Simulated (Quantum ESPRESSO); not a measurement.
```json
{"subject": "Calcium (Fm-3m): from the cell to the phonon bands", "lattice_ang": [[0.0, 2.6683, 2.6683], [2.6683, 0.0, 2.6683], [2.6683, 2.6683, 0.0]], "atoms": [["Ca", 0.0, 0.0, 0.0]], "method": "DFT LDA, scalar-relativistic, plane waves, PseudoDojo norm-conserving pseudopotentials", "program": "Quantum ESPRESSO 7.5", "settings_of_one_run": "cutoff 72 Ry, 12×12×12 k-mesh, Marzari-Vanderbilt occupations, smearing width 0.02 Ry, response threshold 1.00e-18, 4×4×4 q-mesh", "notes": "In a metal the frequencies hang on the k mesh and the smearing, most of all near Kohn anomalies.", "results": {"space_group_after_relaxation": "Fm-3m", "volume_per_atom": "38.0 Å³", "q_mesh": "4×4×4", "lowest_mode_on_the_q_mesh_acoustic_ones_at_the_zone_centre_apart": "54.8 cm⁻¹", "zero_point_energy_per_atom": "22 meV", "heat_capacity_at_300_k": "24.2 J/(mol atoms K)", "vibrational_entropy_at_300_k": "40.7 J/(mol atoms K)", "imaginary_modes_on_the_q_mesh": "none"}}
```

Measured cost of this study's runs, whether or not they are used above (LDA, Ca, 1 atom), on shared hosts:

| program | run | k-mesh | cutoff | q-mesh | hardware | runs | wall time |
| --- | --- | --- | --- | --- | --- | --- | --- |
| Quantum ESPRESSO's pw.x | SCF | 6×6×6 | 72 Ry | – | 4 MPI ranks of Intel Xeon at 2.70GHz | 1 | 9 s |
| Quantum ESPRESSO's pw.x | cell relaxation | 12×12×12 | 86 Ry | – | 4 MPI ranks of Intel Xeon at 2.70GHz | 1 | 2.4 min |
| Quantum ESPRESSO's pw.x | SCF | 12×12×12 | 72 Ry | – | 4 MPI ranks of Intel Xeon at 2.70GHz | 1 | 14 s |
| Quantum ESPRESSO's ph.x | phonons by linear response | 12×12×12 | 72 Ry | 4×4×4 | 4 MPI ranks of Intel Xeon at 2.70GHz | 1 | 52 min |
| Quantum ESPRESSO's q2r.x | real-space force constants | 12×12×12 | 72 Ry | 4×4×4 | 1 thread of Intel Xeon at 2.70GHz | 1 | 0.74 s |
| Quantum ESPRESSO's matdyn.x | phonon dispersion | 12×12×12 | 72 Ry | 4×4×4 | 1 thread of Intel Xeon at 2.70GHz | 2 | 0.7 to 0.74 s each |
| Quantum ESPRESSO's matdyn.x | phonon density of states | 12×12×12 | 72 Ry | 4×4×4 | 1 thread of Intel Xeon at 2.70GHz | 1 | 3.3 s |

Each time is that of one step. Some steps read the files of earlier runs, which need not all be listed here.

[Host names and launcher messages were left out of these logs when they were recorded.]

[Logs are printed without paths, hosts, clocks, repeated set-up lines and the standing remarks that a program may print on its own settings, such as how far it seeks lower states.]

[Hosts, paths, dates, database ids (printed as entryN), source tags and the programs' standing remarks are cut or masked in the printed files.]
